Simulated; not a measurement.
**EuGe3Pt: which magnetic order is lowest**

Does EuGe3Pt prefer parallel or opposed moments?

Main program and level: unnamed code; PBEsol; plane-wave spin-polarised DFT, collinear, default PAW files, self-consistent single point.

In doubt: couplings from runs with rigid moments are approximate, which bears on exchange couplings and what follows from them.

## Step 1: The starting structure

It takes space group I4mm (No. 107, tetragonal). The conventional cell has a = 4.463 Å, b = 4.463 Å, c = 10.062 Å, α = 90.00°, β = 90.00°, γ = 90.00°. Nearest to Eu lie 12 Ge at 3.30 to 3.41 Å and 5 Pt at 3.49 to 3.55 Å. Nearest to Ge lie 1 Pt at 2.45 Å and 4 Ge at 2.68 Å and 4 Eu at 3.30 Å. Nearest to Ge lie 2 Pt at 2.49 Å and 6 Ge at 2.68 to 3.16 Å and 4 Eu at 3.31 to 3.41 Å. Nearest to Pt lie 5 Ge at 2.45 to 2.49 Å and 5 Eu at 3.49 to 3.55 Å. Farther neighbours are not listed.

## Step 2: Run 1 (ferro +)

The first start has every moment pointing the same way.

input.yaml reads:

```yaml
crystal:
  lattice:
    - [-2.23165, 2.23165, 5.03125]
    - [2.23165, -2.23165, 5.03125]
    - [2.23165, 2.23165, -5.03125]
  atoms:
    - { symbol: Eu, position: [0.0, 0.0, 0.0], spin: 7.0 }
    - { symbol: Ge, position: [0.4045, 0.4045, 0.0] }
    - { symbol: Ge, position: [0.75688, 0.25688, 0.5] }
    - { symbol: Ge, position: [0.25688, 0.75688, 0.5] }
    - { symbol: Pt, position: [0.64751, 0.64751, 0.0] }
magnetization:
  spin_polarized: true
kpoints:
  mp_grid: { grid: [10, 10, 10] }
hamiltonian:
  xc: pbesol
scf:
  occupations: { method: fermi_dirac, width: 0.15 }
checkpoint:
  write: ground.run
  compress: false
  write_wavefunctions: false
  write_every: 100000
```

The run is started by

```
$ dft run input.yaml --threads 4 --pin off --max-ram 8192MiB --backend cpu --events-out ev --progress --plain --runs-dir out
```

Numbers of over 12 decimals in the logs are rounded to 6 here.

The program printed:

```text
band count auto-derived: 52 (N_el = 77.0; filled up to band 39; 51 by the electrons, moments and atoms)
Engine: dft, aarch64-unknown-linux-gnu
Pseudopotentials: kind: paw
Pseudopotential: Eu, paw, valence charge 17, recommended cutoff 420 eV (normal), Eu.paw
Pseudopotential: Ge, paw, valence charge 14, recommended cutoff 420 eV (normal), Ge.paw
Pseudopotential: Pt, paw, valence charge 18, recommended cutoff 420 eV (normal), Pt.paw
Functional definition: PBEsol
  exchange = pbesol_x
  correlation = pbesol_c
Crystal: 5 atoms, lattice volume = 100.228 Å³
Basis set: ecut = 420 eV, 1977 PW (Γ)
Bands: 52, of which v1, the nominal top of the filled ones, is band 39 counted from 1 (38 counted from 0)
Symmetry: 8 space group operations
Space group: I4mm (ITA 107), of the structure as read, at distance tolerance 4.6e-5 Å
Magnetic group: BNS 107.227 (UNI 887), of the structure as read, at distance tolerance 4.6e-5 Å
k-points: 102 of 1000 (time reversal used)
Non-local potential: Eu, projectors of the file, l = 0: 3, l = 1: 2, l = 2: 2, l = 3: 3
Non-local potential: Ge, projectors of the file, l = 0: 2, l = 1: 2, l = 2: 3, l = 3: 1
Non-local potential: Pt, projectors of the file, l = 0: 3, l = 1: 2, l = 2: 2, l = 3: 1
PAW form: soft (Blöchl's): semilocal exchange-correlation on the pseudo side does not see the compensation charge
PAW frozen core: Eu, regenerated for the run's functional, and the local potential with it (the file was generated under x = pbe(κ = 0.804, μ = 0.219515), c = pbe(β = 0.066725))
PAW frozen core: Ge, regenerated for the run's functional, and the local potential with it (the file was generated under x = pbe(κ = 0.804, μ = 0.219515), c = pbe(β = 0.066725))
PAW frozen core: Pt, regenerated for the run's functional, and the local potential with it (the file was generated under x = pbe(κ = 0.804, μ = 0.219515), c = pbe(β = 0.066725))
PAW one-centre angular grid: Eu, 590 points (default); XC on 64 Gauss nodes
PAW one-centre angular grid: Ge, 590 points (default); XC on 64 Gauss nodes
PAW one-centre angular grid: Pt, 590 points (default); XC on 64 Gauss nodes
Initial density: superposition of atomic densities (chi_scale 0.1, normalization cell)
Starting moments: Σ|m| = 7 μB on 1 of 5 sites
Initial wavefunctions: pseudopotential atomic-orbital guess
Functional: x = pbesol(κ = 0.804, μ = 0.123457), c = pbesol(β = 0.046)
SCF iter   1: F=—  HF=-33812.566865 eV  |F-HF|=—  |Δ(HF+E_count)|=         —  Δρ=3.93e-2 (↑3.93e-2 ↓3.23e-2)  dr2=5.12e0  dr2_m=3.01e-1  M=6.617 μB ∫|m|=6.831 μB  β_m=0.30  ethr=3.10e-3  ⟨swp⟩=6.5  Hψ=36041  notcnv=0  defer=1
Mixer restart at iter 1: flushing history
preconditioner: auto → Kerker (q_TF=auto, 2.611 Å⁻¹)  [metal: Δε(μ)=0.004 eV  Ē_g=18.020 eV  σ=0.150 eV  W_gap=0.01  n_scr=32 (ndim 8)  ℏωp=30.4 eV  f_vac=0.000  D(μ)=3.92/eV (n_scr^D=32)]
spin=Collinear: Kerker preconditioning applied to the charge; magnetization (m = ρ↑ − ρ↓) channel mixes plain (no charge-response kernel on spin).
SCF iter   2: F=—  HF=-33812.122791 eV  |F-HF|=—  |Δ(HF+E_count)|=   4.44e-1  Δρ=2.16e-2 (↑2.16e-2 ↓1.73e-2)  dr2=9.63e-1  dr2_m=1.28e-1  M=6.591 μB ∫|m|=6.795 μB  β_m=0.42  ethr=3.10e-3  ⟨swp⟩=2.0  Hψ=16619  notcnv=0  defer=252
SCF iter   3: F=—  HF=-33812.212120 eV  |F-HF|=—  |Δ(HF+E_count)|=   8.93e-2  Δρ=1.09e-2 (↑1.09e-2 ↓6.76e-3)  dr2=1.21e-1  dr2_m=3.59e-2  M=6.612 μB ∫|m|=6.810 μB  β_m=0.71  ethr=1.25e-3  ⟨swp⟩=2.0  Hψ=16116  notcnv=0  defer=252
SCF iter   4: F=—  HF=-33812.413855 eV  |F-HF|=—  |Δ(HF+E_count)|=   2.02e-1  Δρ=2.08e-3 (↑2.08e-3 ↓1.41e-3)  dr2=1.38e-2  dr2_m=4.43e-4  M=6.677 μB ∫|m|=6.870 μB  β_m=0.71  ethr=1.57e-4  ⟨swp⟩=2.5  Hψ=21710  notcnv=0  defer=196
SCF iter   5: F=—  HF=-33812.426664 eV  |F-HF|=—  |Δ(HF+E_count)|=   1.28e-2  Δρ=4.25e-3 (↑4.25e-3 ↓9.69e-4)  dr2=3.41e-2  dr2_m=2.93e-3  M=6.718 μB ∫|m|=6.909 μB  β_m=0.85  ethr=1.79e-5  ⟨swp⟩=2.0  Hψ=19686  notcnv=0  defer=196
SCF iter   6: F=—  HF=-33812.441305 eV  |F-HF|=—  |Δ(HF+E_count)|=   1.46e-2  Δρ=1.04e-3 (↑1.04e-3 ↓7.55e-4)  dr2=5.31e-3  dr2_m=1.59e-4  M=6.754 μB ∫|m|=6.941 μB  β_m=0.90  ethr=1.79e-5  ⟨swp⟩=2.1  Hψ=20202  notcnv=0  defer=200
SCF iter   7: F=—  HF=-33812.441962 eV  |F-HF|=—  |Δ(HF+E_count)|=   6.57e-4  Δρ=4.28e-4 (↑4.28e-4 ↓3.42e-4)  dr2=9.71e-4  dr2_m=2.64e-5  M=6.742 μB ∫|m|=6.931 μB  β_m=0.87  ethr=6.89e-6  ⟨swp⟩=2.0  Hψ=19785  notcnv=0  defer=197
SCF iter   8: F=—  HF=-33812.441726 eV  |F-HF|=—  |Δ(HF+E_count)|=   2.36e-4  Δρ=1.64e-4 (↑1.49e-4 ↓1.64e-4)  dr2=8.34e-5  dr2_m=5.08e-7  M=6.738 μB ∫|m|=6.926 μB  β_m=0.78  ethr=1.26e-6  ⟨swp⟩=2.0  Hψ=17552  notcnv=0  defer=199
SCF iter   9: F=—  HF=-33812.441655 eV  |F-HF|=—  |Δ(HF+E_count)|=   7.11e-5  Δρ=7.67e-5 (↑7.67e-5 ↓5.29e-5)  dr2=1.70e-5  dr2_m=6.55e-7  M=6.736 μB ∫|m|=6.925 μB  β_m=0.89  ethr=1.08e-7  ⟨swp⟩=2.0  Hψ=17432  notcnv=0  defer=199
SCF iter  10: F=—  HF=-33812.441661 eV  |F-HF|=—  |Δ(HF+E_count)|=   5.55e-6  Δρ=2.22e-5 (↑2.22e-5 ↓1.20e-5)  dr2=1.59e-6  dr2_m=9.16e-8  M=6.736 μB ∫|m|=6.924 μB  β_m=0.94  ethr=2.21e-8  ⟨swp⟩=2.0  Hψ=17778  notcnv=0  defer=199
SCF iter  11: F=—  HF=-33812.441661 eV  |F-HF|=—  |Δ(HF+E_count)|=   2.01e-7  Δρ=8.17e-6 (↑8.17e-6 ↓4.52e-6)  dr2=1.81e-7  dr2_m=1.30e-8  M=6.736 μB ∫|m|=6.924 μB  β_m=0.97  ethr=2.06e-9  ⟨swp⟩=2.0  Hψ=16463  notcnv=0  defer=199
SCF iter  12: F=—  HF=-33812.441661 eV  |F-HF|=—  |Δ(HF+E_count)|=   4.96e-9  Δρ=3.39e-6 (↑3.39e-6 ↓1.14e-6)  dr2=1.54e-8  dr2_m=2.61e-9  M=6.736 μB ∫|m|=6.924 μB  β_m=0.94  ethr=2.35e-10  ⟨swp⟩=2.0  Hψ=17974  notcnv=0  defer=199
SCF iter  13: F=-33812.441661 eV  HF=-33812.441661 eV  |F-HF|=1.71e-8  |Δ(HF+E_count)|=   1.49e-8  Δρ=3.66e-6 (↑3.66e-6 ↓7.67e-7)  dr2=1.51e-8  dr2_m=3.06e-9  M=6.736 μB ∫|m|=6.924 μB  ethr=2.00e-11  ⟨swp⟩=1.9  Hψ=30271  notcnv=0
SCF 1 converged in 13 iterations: F = -33812.441661 eV  dr2 = 1.51e-8
  greatest PAW one-centre occupation: 1.000 electrons in one spin orbital (limit 2), on the Pt atom at site 4 (counted from 0), in its partial waves of l = 0
SCF converged after 13 iterations
Magnetization: 6.7357 μB (41.8679 up, 35.1321 down)
Absolute magnetization: 6.9239 μB (∫|ρ↑−ρ↓|, with the PAW one-centre terms)
Spin contamination: 0.1411 ħ² per cell (⟨S²⟩ above its minimum at these occupations)
Per-site moments (μB) at R_I (Å): [(6.699571, 1.360874), (-0.011181, 1.008681), (-0.014059, 1.026407), (-0.014059, 1.026407), (-0.018366, 1.008681)]
Free energy (F): -33812.441661 eV
Harris-Foulkes:  -33812.441661 eV  (|F-HF|=1.71e-8)
Internal energy: -33812.216251 eV  (E = F + TS)
E sigma→0 (E₀):  -33812.328956 eV
Entropy (-TS):   -0.225410 eV (-45.082 meV/atom)
Fermi energy:    13.753557 eV
--- Per-component energies (eV) ---
  E_band       = -514.617086
  E_kinetic    = 1329.105384
  E_local      = -10365.942094  (includes V_loc(G=0)·N_el)
  E_nonlocal   = 1928.850752
  E_hartree    = 4371.685618
  E_xc         = -665.649859
  E_vxc        = -704.739277  (∫ρ·V_xc dr)
  E_paw        = -21534.991465  (= ΣΔE_a)
  E_vpaw       = -1445.259352  (= ΣTr[D̂ρ^β])
  E_aug_tail   = 0.001114  (compensation charges beyond the density's cutoff)
  E_ewald      = -8878.903322
  E_core_change = 3.627621  (= ΣΔE_core)
  E_smearing   = -0.225410  (= −TS)
  E_closure    = 0.000000  (closes the sum)
  Σ components = -33812.441661   (vs F -33812.441661, Δ=0.00e0)
```

It took 37 s on 4 threads of Arm Neoverse V2, shared host; peak memory 0.96 GiB; 2.4 min of CPU time.

In the SCF lines HF is the Harris–Foulkes energy and dr2 the Hartree energy of the density residual, in eV; the loop may stop once dr2 is under the threshold and the program's other checks hold. Hψ counts applications of the Hamiltonian.

Site moment by atom:

```
atom  site moment (μB)
 Eu1              6.70
 Ge2             -0.01
 Ge3             -0.01
 Ge4             -0.01
 Pt5             -0.02
```

The run ends ferromagnetic, with moments up to 6.70 μB.

## Step 3: Order 2, typed as antiferro q=(0,0,1/2) +−

Wavevectors q are in fractions of the reciprocal vectors of the first cell as typed.

Now an order with opposed moments, at the same cutoff and smearing.

The cell is doubled to 10 atoms to hold this order.

input.yaml, the sections that differ from step 2:

```yaml
crystal:
  lattice:
    - [-2.23165, 2.23165, 5.03125]
    - [2.23165, -2.23165, 5.03125]
    - [4.4633, 4.4633, -10.0625]
  atoms:
    - { symbol: Eu, position: [0.0, 0.0, 0.0], spin: 7.0 }
    - { symbol: Eu, position: [0.0, 0.0, 0.5], spin: -7.0 }
    - { symbol: Ge, position: [0.4045, 0.4045, 0.0] }
    - { symbol: Ge, position: [0.4045, 0.4045, 0.5] }
    - { symbol: Ge, position: [0.75688, 0.25688, 0.25] }
    - { symbol: Ge, position: [0.75688, 0.25688, 0.75] }
    - { symbol: Ge, position: [0.25688, 0.75688, 0.25] }
    - { symbol: Ge, position: [0.25688, 0.75688, 0.75] }
    - { symbol: Pt, position: [0.64751, 0.64751, 0.0] }
    - { symbol: Pt, position: [0.64751, 0.64751, 0.5] }
kpoints:
  mp_grid: { grid: [10, 10, 5] }
# magnetization, hamiltonian, scf, checkpoint: as in step 2
```

The program printed:

```text
[...]
Crystal: 10 atoms, lattice volume = 200.456 Å³
Basis set: ecut = 420 eV, 3927 PW (Γ)
Bands: 103, of which v1, the nominal top of the filled ones, is band 77 counted from 1 (76 counted from 0)
Symmetry: 4 space group operations
[...]
k-points: 93 of 500 (time reversal used)
[...]
Starting moments: Σ|m| = 14 μB on 2 of 10 sites
Starting magnetic order: antiferromagnet; a translation exchanges its spin sublattices: spin-degenerate at every k-point
[...]
SCF iter   1: F=—  HF=-67625.134489 eV  |F-HF|=—  |Δ(HF+E_count)|=         —  Δρ=3.59e-2 (↑3.59e-2 ↓3.59e-2)  dr2=1.02e1  dr2_m=5.99e-1  M=0.000 μB ∫|m|=13.588 μB  β_m=0.30  ethr=3.10e-3  ⟨swp⟩=5.9  Hψ=32835  notcnv=0  defer=21
[...]
SCF iter  13: F=-67624.882057 eV  HF=-67624.882057 eV  |F-HF|=5.77e-8  |Δ(HF+E_count)|=   1.66e-8  Δρ=3.49e-6 (↑3.49e-6 ↓3.49e-6)  dr2=5.37e-8  dr2_m=1.10e-8  M=0.000 μB ∫|m|=13.808 μB  ethr=7.65e-12  ⟨swp⟩=2.0  Hψ=27359  notcnv=0
SCF 1 converged in 13 iterations: F = -67624.882057 eV  dr2 = 5.37e-8
[...]
SCF converged after 13 iterations
Magnetization: 0.0000 μB (77.0000 up, 77.0000 down)
Absolute magnetization: 13.8112 μB (∫|ρ↑−ρ↓|, with the PAW one-centre terms)
[...]
Per-site moments (μB) at R_I (Å): [(6.706030, 1.360874), (-6.706030, 1.360874), (0.0010467, 1.008681), (-0.0010467, 1.008681), (-1.1160353989499693e-16, 1.026407), (-1.878696837209138e-16, 1.026407), (-2.7283374349453337e-17, 1.026407), (-2.4147095375682324e-16, 1.026407), (-0.00490038, 1.008681), (0.00490038, 1.008681)]
Free energy (F): -67624.882057 eV
[...]
Internal energy: -67624.432009 eV  (E = F + TS)
E sigma→0 (E₀):  -67624.657033 eV
Entropy (-TS):   -0.450048 eV (-45.005 meV/atom)
Fermi energy:    13.759144 eV
[...]
```

It took 89 s on 4 threads; peak memory 2.3 GiB; 5.7 min of CPU time.

Site moment by atom:

```
atom  site moment (μB)
 Eu1              6.71
 Eu2             -6.71
 Ge3              0.00
 Ge4              0.00
 Ge5              0.00
 Ge6              0.00
 Ge7              0.00
 Ge8              0.00
 Pt9              0.00
Pt10              0.00
```

The run ends antiferromagnetic, with moments up to 6.71 μB, 0.126 meV an atom above the first run in free energy.

## Step 4: Order 3, typed as antiferro q=(0,1/2,0) +−

The density is converged from the given moments; the state reached depends on that start.

This order needs a doubled cell of 10 atoms.

This run holds the same structure in another cell (b 5.939 → 11.878 Å, c 11.878 → 5.939 Å).

input.yaml, the sections that differ from step 3:

```yaml
crystal:
  lattice:
    - [-2.23165, 2.23165, 5.03125]
    - [4.4633, -4.4633, 10.0625]
    - [2.23165, 2.23165, -5.03125]
  atoms:
    - { symbol: Eu, position: [0.0, 0.0, 0.0], spin: 7.0 }
    - { symbol: Eu, position: [0.0, 0.5, 0.0], spin: -7.0 }
    - { symbol: Ge, position: [0.4045, 0.20225, 0.0] }
    - { symbol: Ge, position: [0.4045, 0.70225, 0.0] }
    - { symbol: Ge, position: [0.75688, 0.12844, 0.5] }
    - { symbol: Ge, position: [0.75688, 0.62844, 0.5] }
    - { symbol: Ge, position: [0.25688, 0.37844, 0.5] }
    - { symbol: Ge, position: [0.25688, 0.87844, 0.5] }
    - { symbol: Pt, position: [0.64751, 0.323755, 0.0] }
    - { symbol: Pt, position: [0.64751, 0.823755, 0.0] }
kpoints:
  mp_grid: { grid: [10, 5, 10] }
# magnetization, hamiltonian, scf, checkpoint: as in step 3
```

The program printed:

```text
[...]
Crystal: 10 atoms, lattice volume = 200.456 Å³
Basis set: ecut = 420 eV, 3921 PW (Γ)
Bands: 103, of which v1, the nominal top of the filled ones, is band 77 counted from 1 (76 counted from 0)
Symmetry: 2 space group operations
[...]
k-points: 141 of 500 (time reversal used)
[...]
Starting moments: Σ|m| = 14 μB on 2 of 10 sites
[...]
Free energy (F): -67624.885144 eV
[...]
Internal energy: -67624.435455 eV  (E = F + TS)
E sigma→0 (E₀):  -67624.660299 eV
Entropy (-TS):   -0.449689 eV (-44.969 meV/atom)
Fermi energy:    13.757950 eV
[...]
[key lines of the parts left out:]
SCF converged after 13 iterations
Magnetization: 0.0000 μB (77.0000 up, 77.0000 down)
```

Run time: 2.5 min. Hardware: 4 threads; peak memory 3.2 GiB; 9.7 min of CPU time.

Site moment by atom:

```
atom  site moment (μB)
 Eu1              6.71
 Eu2             -6.71
 Ge3              0.00
 Ge4              0.00
 Ge5              0.00
 Ge6              0.00
 Ge7              0.00
 Ge8              0.00
 Pt9              0.00
Pt10              0.00
```

The run ends antiferromagnetic, with moments up to 6.71 μB, 0.182 meV an atom below the first run in free energy.

## Step 5: Start 4: antiferro q=(1/2,1/2,1/2) +−

A self-consistent run from these starting moments shows which magnetic state they lead to.

This order needs a doubled cell of 10 atoms.

This run holds the same structure in another cell (a 5.939 → 11.878 Å, b 11.878 → 10.062 Å, c 5.939 → 4.463 Å, α 135.9 → 90.0°, β 135.9 → 67.9°, γ 64.2 → 32.1°).

input.yaml, the sections that differ from step 4:

```yaml
crystal:
  lattice:
    - [-4.4633, 4.4633, 10.0625]
    - [0.0, 0.0, 10.0625]
    - [0.0, 4.4633, 0.0]
  atoms:
    - { symbol: Eu, position: [0.0, 0.0, 0.0], spin: 7.0 }
    - { symbol: Eu, position: [0.5, 0.0, 0.0], spin: -7.0 }
    - { symbol: Ge, position: [0.0, 0.4045, 0.0] }
    - { symbol: Ge, position: [0.5, 0.4045, 0.0] }
    - { symbol: Ge, position: [0.0, 0.25688, 0.5] }
    - { symbol: Ge, position: [0.5, 0.25688, 0.5] }
    - { symbol: Ge, position: [0.5, 0.75688, 0.5] }
    - { symbol: Ge, position: [0.0, 0.75688, 0.5] }
    - { symbol: Pt, position: [0.0, 0.64751, 0.0] }
    - { symbol: Pt, position: [0.5, 0.64751, 0.0] }
kpoints:
  mp_grid: { grid: [5, 10, 10] }
# magnetization, hamiltonian, scf, checkpoint: as in step 4
```

The program printed:

```text
[...]
Free energy (F): -67624.889983 eV
[...]
Internal energy: -67624.443734 eV  (E = F + TS)
E sigma→0 (E₀):  -67624.666859 eV
Entropy (-TS):   -0.446249 eV (-44.625 meV/atom)
Fermi energy:    13.758027 eV
[...]
[key lines of the parts left out:]
SCF converged after 13 iterations
Magnetization: 0.0000 μB (77.0000 up, 77.0000 down)
```

Wall time 66 s (4 threads); peak memory 1.7 GiB.

The run ends antiferromagnetic, with moments up to 6.71 μB, 0.666 meV an atom below the first run in free energy.

## Step 6: The states side by side

Lowest of the starts tried; no proof of the ground state. Ranking, by row:

```
                 typed order        final state  order kept  energy over the lowest (meV an atom)  energy (meV a magnetic atom)  largest moment (μB)  net moment (μB a cell)  atoms
antiferro q=(1/2,1/2,1/2) +-  antiferromagnetic         yes                                     0                             0                6.711                       0     10
    antiferro q=(0,1/2,0) +-  antiferromagnetic         yes                                 0.484                          2.42                6.708                       0     10
                     ferro +      ferromagnetic         yes                                 0.666                         3.331                  6.7                   6.736      5
    antiferro q=(0,0,1/2) +-  antiferromagnetic         yes                                 0.793                         3.963                6.706                       0     10
```

## Step 7: Check by the couplings

Couplings from a run on the lowest state (rigid moments), the nearest shells, then any above a tenth of the largest J:

```
 pair  distance (Å)  mean J (meV)  range within the shell (meV)
Eu–Eu          4.46         0.307                             0
Eu–Eu          5.94       0.00964                             0
Eu–Eu          6.31       -0.0605                             0
Eu–Eu          8.67       -0.0412                             0
Eu–Eu          8.93      -0.00672                             0
Eu–Eu          9.98       -0.0203                             0
Eu–Eu         10.06         0.112                             0
Eu–Eu         10.72       -0.0565                             0
```

With E = −Σ J e·e over ordered pairs, summed pair by pair out to 11.01 Å, the orders cost (meV a magnetic atom):

```
                 typed order  self-consistent  from the couplings
antiferro q=(1/2,1/2,1/2) +-              0.0                 0.0
    antiferro q=(0,1/2,0) +-              2.4                 2.2
                     ferro +              3.3                 2.1
    antiferro q=(0,0,1/2) +-              4.0                 3.5
```

## Step 8: What came out

```
lowest state found                : antiferromagnetic (typed antiferro q=(1/2,1/2,1/2) +−)
largest site moment in that state : 6.71 μB
net moment a cell in that state   : 0 μB
next state                        : antiferromagnetic, 2.42 meV a magnetic atom higher
```

In words: Of the runs that finished, the antiferromagnetic state from the start «antiferro q=(1/2,1/2,1/2) +−» lies lowest, with moments up to 6.71 μB, 2.4 meV a magnetic atom below the next, another antiferromagnetic state. The moments on Eu change by no more than 1 % between the orders, so they keep their size. The couplings rank the orders otherwise than the self-consistent runs; why was not tested. These are free energies at a smearing of 0.15 eV; extrapolated to zero width the step to the next state is 3.28 meV a magnetic atom.

What this leaves open: Only free energies at a smearing of 0.15 eV are compared; with states at the Fermi level the differences shift at zero width. Only 4 distinct end states were reached, which is no proof of the ground state: further patterns and wavevectors are not in the ranking. The cell is a database entry; whether it is the phase that this substance takes at low temperature was not checked, so the results belong to this structure alone. Without a U the 4f levels lie too near the Fermi level, which distorts moments, couplings and any orbital moment. The 4f shell is half filled, so it carries no orbital moment to first order.

[Logs and program files are shortened in this print: banners, set-up blocks, solver, clock and traceback lines can be left out without a mark of their own.]

[Logs are printed without paths, hosts, clocks, repeated set-up lines and the standing remarks that a program may print on its own settings, such as how far it seeks lower states.]

[Hosts, paths, dates, database ids (printed as entryN), source tags and the programs' standing remarks are cut or masked in the printed files.]

[Where a cell is said to come from a database of computed structures, the database is the Materials Project.]
